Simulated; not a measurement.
## EuCuSb: parallel and opposed starts

A self-consistent run ends on one state, which hangs on the start. Several orders of EuCuSb are therefore started and their energies compared.

Calculated with an electronic-structure code; PBEsol with U = 4.8 eV on Eu f; plane-wave spin-polarised DFT, collinear, default PAW files, self-consistent single point.

Most raw output is cut from this account.

## Step 1: Starting point

It takes space group P6_3/mmc (No. 194, hexagonal). Conventional cell: a = 4.474 Å, b = 4.474 Å, c = 8.570 Å, α = 90.00°, β = 90.00°, γ = 120.00°. Eu has 6 Cu at 3.36 Å and 6 Sb at 3.36 Å nearest. Cu has 3 Sb at 2.58 Å and 6 Eu at 3.36 Å nearest. Nearest to Sb lie 3 Cu at 2.58 Å and 6 Eu at 3.36 Å. Farther neighbours are not listed.

## Step 2: Run 1 (ferro ++)

The density is converged from the given moments; the state reached depends on that start.

All moments start parallel, the simplest order.

File input.yaml:

```yaml
crystal:
  lattice:
    - [4.473840072, 0.0, 0.0]
    - [-2.236920036, 3.8744591548, 0.0]
    - [0.0, 0.0, 8.57021048]
  atoms:
    - { symbol: Eu, position: [0.0, 0.0, 0.0], spin: 7.0 }
    - { symbol: Eu, position: [0.0, 0.0, 0.5], spin: 7.0 }
    - { symbol: Cu, position: [0.33333333, 0.66666667, 0.75] }
    - { symbol: Cu, position: [0.66666667, 0.33333333, 0.25] }
    - { symbol: Sb, position: [0.33333333, 0.66666667, 0.25] }
    - { symbol: Sb, position: [0.66666667, 0.33333333, 0.75] }
magnetization:
  spin_polarized: true
kpoints:
  mp_grid: { grid: [12, 12, 6] }
hamiltonian:
  xc: pbesol
  hubbard:
    sites: [{ species: Eu, l: f, u_eff: 4.8 }]
    projectors: ortho-atomic
scf:
  occupations: { method: fermi_dirac, width: 0.05 }
checkpoint:
  write: ground.run
  compress: false
  write_wavefunctions: false
  write_every: 100000
```

Command:

```sh
> dft run input.yaml --threads 4 --pin off --max-ram 8192MiB --backend cpu --events-out ev --progress --plain --runs-dir out
```

It took 76 s on 4 threads of Arm Neoverse V2, shared host; peak memory 1.5 GiB.

Site moment by atom:

```
atom  site moment (μB)
 Eu1              6.93
 Eu2              6.93
 Cu3             -0.02
 Cu4             -0.02
 Sb5             -0.03
 Sb6             -0.03
```

The run ends ferromagnetic, with moments up to 6.93 μB.

## Step 3: Start 2: antiferro +−

Opposed moments come next; the k mesh has the same density, so that energies compare.

input.yaml: that of step 2 with these lines changed.

```diff
@@ -7,3 +7,3 @@
     - { symbol: Eu, position: [0.0, 0.0, 0.0], spin: 7.0 }
-    - { symbol: Eu, position: [0.0, 0.0, 0.5], spin: 7.0 }
+    - { symbol: Eu, position: [0.0, 0.0, 0.5], spin: -7.0 }
     - { symbol: Cu, position: [0.33333333, 0.66666667, 0.75] }
```

Elapsed: 89 s, on 4 threads; peak memory 1.8 GiB.

Site moment by atom:

```
atom  site moment (μB)
 Eu1              6.94
 Eu2             -6.94
 Cu3              0.00
 Cu4              0.00
 Sb5              0.00
 Sb6              0.00
```

The run ends antiferromagnetic, with moments up to 6.94 μB, 0.733 meV an atom above the first run in free energy.

## Step 4: Start 3: antiferro q=(0,1/2,0) +−−+

Wavevectors q are in fractions of the reciprocal vectors of the first cell as typed.

The cell is doubled to 12 atoms to hold this order.

input.yaml, the sections that differ from step 3:

```yaml
crystal:
  lattice:
    - [4.473840072, 0.0, 0.0]
    - [-4.473840072, 7.7489183096, 0.0]
    - [0.0, 0.0, 8.57021048]
  atoms:
    - { symbol: Eu, position: [0.0, 0.0, 0.0], spin: 7.0 }
    - { symbol: Eu, position: [0.0, 0.5, 0.0], spin: -7.0 }
    - { symbol: Eu, position: [0.0, 0.0, 0.5], spin: -7.0 }
    - { symbol: Eu, position: [0.0, 0.5, 0.5], spin: 7.0 }
    - { symbol: Cu, position: [0.33333333, 0.333333335, 0.75] }
    - { symbol: Cu, position: [0.33333333, 0.833333335, 0.75] }
    - { symbol: Cu, position: [0.66666667, 0.166666665, 0.25] }
    - { symbol: Cu, position: [0.66666667, 0.666666665, 0.25] }
    - { symbol: Sb, position: [0.33333333, 0.333333335, 0.25] }
    - { symbol: Sb, position: [0.33333333, 0.833333335, 0.25] }
    - { symbol: Sb, position: [0.66666667, 0.166666665, 0.75] }
    - { symbol: Sb, position: [0.66666667, 0.666666665, 0.75] }
kpoints:
  mp_grid: { grid: [12, 6, 6] }
# magnetization, hamiltonian, scf, checkpoint: as in step 3
```

The job ended after 5 min (4 threads; peak memory 5.9 GiB).

Residual by cycle:

cycle, log10 residual and a bar from the least value:
```
        1        1.7 ##############################
        2        0.8 ########################
        3        0.4 #####################
        4        0.0 ###################
        5       -1.0 #############
        6       -1.4 ##########
        7       -2.0 ######
        8       -2.8 ##
        9       -3.0
```

The run was cut off at its time limit.

After 9 cycles the residual stands at 9.3e-4.

## Step 5: Order 4, typed as antiferro q=(0,1/2,0) +−+−

The cell is doubled to 12 atoms to hold this order.

input.yaml: that of step 4 with these lines changed.

```diff
@@ -8,4 +8,4 @@
     - { symbol: Eu, position: [0.0, 0.5, 0.0], spin: -7.0 }
-    - { symbol: Eu, position: [0.0, 0.0, 0.5], spin: -7.0 }
-    - { symbol: Eu, position: [0.0, 0.5, 0.5], spin: 7.0 }
+    - { symbol: Eu, position: [0.0, 0.0, 0.5], spin: 7.0 }
+    - { symbol: Eu, position: [0.0, 0.5, 0.5], spin: -7.0 }
     - { symbol: Cu, position: [0.33333333, 0.333333335, 0.75] }
```

The job ended after 5 min (4 threads; peak memory 5.8 GiB).

Residual by cycle:

cycle, log10 residual and a bar from the least value:
```
        1        1.7 ##############################
        2        0.8 ########################
        3        0.4 #####################
        4        0.1 ###################
        5       -0.8 #############
        6       -1.3 ##########
        7       -1.5 #########
        8       -1.5 #########
        9       -2.3 ####
       10       -2.8
```

The run was cut off at its time limit.

After 10 cycles the residual stands at 0.0014.

The program's message: “Error: SIGTERM received: cancelled by the caller after 10 completed SCF iterations”

## Step 6: Order 5, typed as antiferro q=(0,1/2,1/2) +−+−

This order needs a doubled cell of 12 atoms.

input.yaml, the sections that differ from step 5:

```yaml
crystal:
  lattice:
    - [4.473840072, 0.0, 0.0]
    - [-4.473840072, 7.7489183096, 0.0]
    - [-2.236920036, 3.8744591548, 8.57021048]
  atoms:
    - { symbol: Eu, position: [0.0, 0.0, 0.0], spin: 7.0 }
    - { symbol: Eu, position: [0.0, 0.5, 0.0], spin: -7.0 }
    - { symbol: Eu, position: [0.0, 0.75, 0.5], spin: 7.0 }
    - { symbol: Eu, position: [0.0, 0.25, 0.5], spin: -7.0 }
    - { symbol: Cu, position: [0.33333333, 0.958333335, 0.75] }
    - { symbol: Cu, position: [0.33333333, 0.458333335, 0.75] }
    - { symbol: Cu, position: [0.66666667, 0.041666665, 0.25] }
    - { symbol: Cu, position: [0.66666667, 0.541666665, 0.25] }
    - { symbol: Sb, position: [0.33333333, 0.208333335, 0.25] }
    - { symbol: Sb, position: [0.33333333, 0.708333335, 0.25] }
    - { symbol: Sb, position: [0.66666667, 0.791666665, 0.75] }
    - { symbol: Sb, position: [0.66666667, 0.291666665, 0.75] }
kpoints:
  mp_grid: { grid: [11, 11, 11] }
# magnetization, hamiltonian, scf, checkpoint: as in step 5
```

Run time: 28 s. Hardware: 4 threads; peak memory 3.1 GiB.

The program refused the input before any cycle.

The program's message: “Error: memory limit exceeded: the `cold-start seed` phase needs 8.48 GiB against the run's memory maximum of 8.00 GiB; largest carriers: wavefunctions 5.23 GiB, hubbard atomic tables 2.69 GiB, unmodel …”

The program's reason: memory limit exceeded: the `cold-start seed` phase needs 8.48 GiB against the run's memory maximum of 8.00 GiB.

## Step 7: Start 6: antiferro q=(0,0,1/2) +−+−

The cell is doubled to 12 atoms to hold this order.

input.yaml, the sections that differ from step 6:

```yaml
crystal:
  lattice:
    - [4.473840072, 0.0, 0.0]
    - [-2.236920036, 3.8744591548, 0.0]
    - [0.0, 0.0, 17.14042096]
  atoms:
    - { symbol: Eu, position: [0.0, 0.0, 0.0], spin: 7.0 }
    - { symbol: Eu, position: [0.0, 0.0, 0.5], spin: -7.0 }
    - { symbol: Eu, position: [0.0, 0.0, 0.25], spin: 7.0 }
    - { symbol: Eu, position: [0.0, 0.0, 0.75], spin: -7.0 }
    - { symbol: Cu, position: [0.33333333, 0.66666667, 0.375] }
    - { symbol: Cu, position: [0.33333333, 0.66666667, 0.875] }
    - { symbol: Cu, position: [0.66666667, 0.33333333, 0.125] }
    - { symbol: Cu, position: [0.66666667, 0.33333333, 0.625] }
    - { symbol: Sb, position: [0.33333333, 0.66666667, 0.125] }
    - { symbol: Sb, position: [0.33333333, 0.66666667, 0.625] }
    - { symbol: Sb, position: [0.66666667, 0.33333333, 0.375] }
    - { symbol: Sb, position: [0.66666667, 0.33333333, 0.875] }
kpoints:
  mp_grid: { grid: [12, 12, 3] }
# magnetization, hamiltonian, scf, checkpoint: as in step 6
```

The job ended after 4.9 min (4 threads; peak memory 3.3 GiB).

The run was cut off at its time limit.

The program's message: “Error: SIGTERM received: cancelled by the caller after 7 completed SCF iterations”

## Step 8: Ranking

Lowest of the starts tried; no proof of the ground state. Ranking, by row:

```
 typed order        final state  order kept  energy over the lowest (meV an atom)  energy (meV a magnetic atom)  largest moment (μB)  net moment (μB a cell)  atoms
    ferro ++      ferromagnetic         yes                                     0                             0                6.928                   14.04      6
antiferro +-  antiferromagnetic         yes                                 0.733                         2.198                6.938                       0      6
```

## Step 9: What came out

```json
{
  "lowest state found": "ferromagnetic (typed ferro ++)",
  "largest site moment in that state": "6.93 μB",
  "net moment a cell in that state": "14.0 μB",
  "next state": "antiferromagnetic, 2.20 meV a magnetic atom higher"
}
```

**Reading.** Of the runs that finished, the ferromagnetic state from the start «ferro ++» lies lowest, with moments up to 6.93 μB, 2.2 meV a magnetic atom below the next, an antiferromagnetic state. The moments on Eu change by no more than 1 % between the orders, so they keep their size. Not in the ranking, since the run did not finish: «antiferro q=(0,1/2,0) +−−+», «antiferro q=(0,1/2,0) +−+−», «antiferro q=(0,1/2,1/2) +−+−» and «antiferro q=(0,0,1/2) +−+−».

What this leaves open: Only free energies at a smearing of 0.05 eV are compared; with states at the Fermi level the differences shift at zero width. Only 2 distinct collinear end states were compared; further patterns, canted and longer-period orders are not in the ranking. The cell is a computed entry of a database, at its computed volume; whether it is the phase that this substance takes at low temperature was not checked, so the results belong to this structure alone. The 4f shell is half filled, so it carries no orbital moment to first order.

[Logs and program files are shortened in this print: banners, set-up blocks, solver, clock and traceback lines can be left out without a mark of their own.]

[Logs are printed without paths, hosts, clocks, repeated set-up lines and the standing remarks that a program may print on its own settings, such as how far it seeks lower states.]

[Hosts, paths, dates, database ids (printed as entryN), source tags and the programs' standing remarks are cut or masked in the printed files.]

[Where a cell is said to come from a database of computed structures, the database is the Materials Project.]
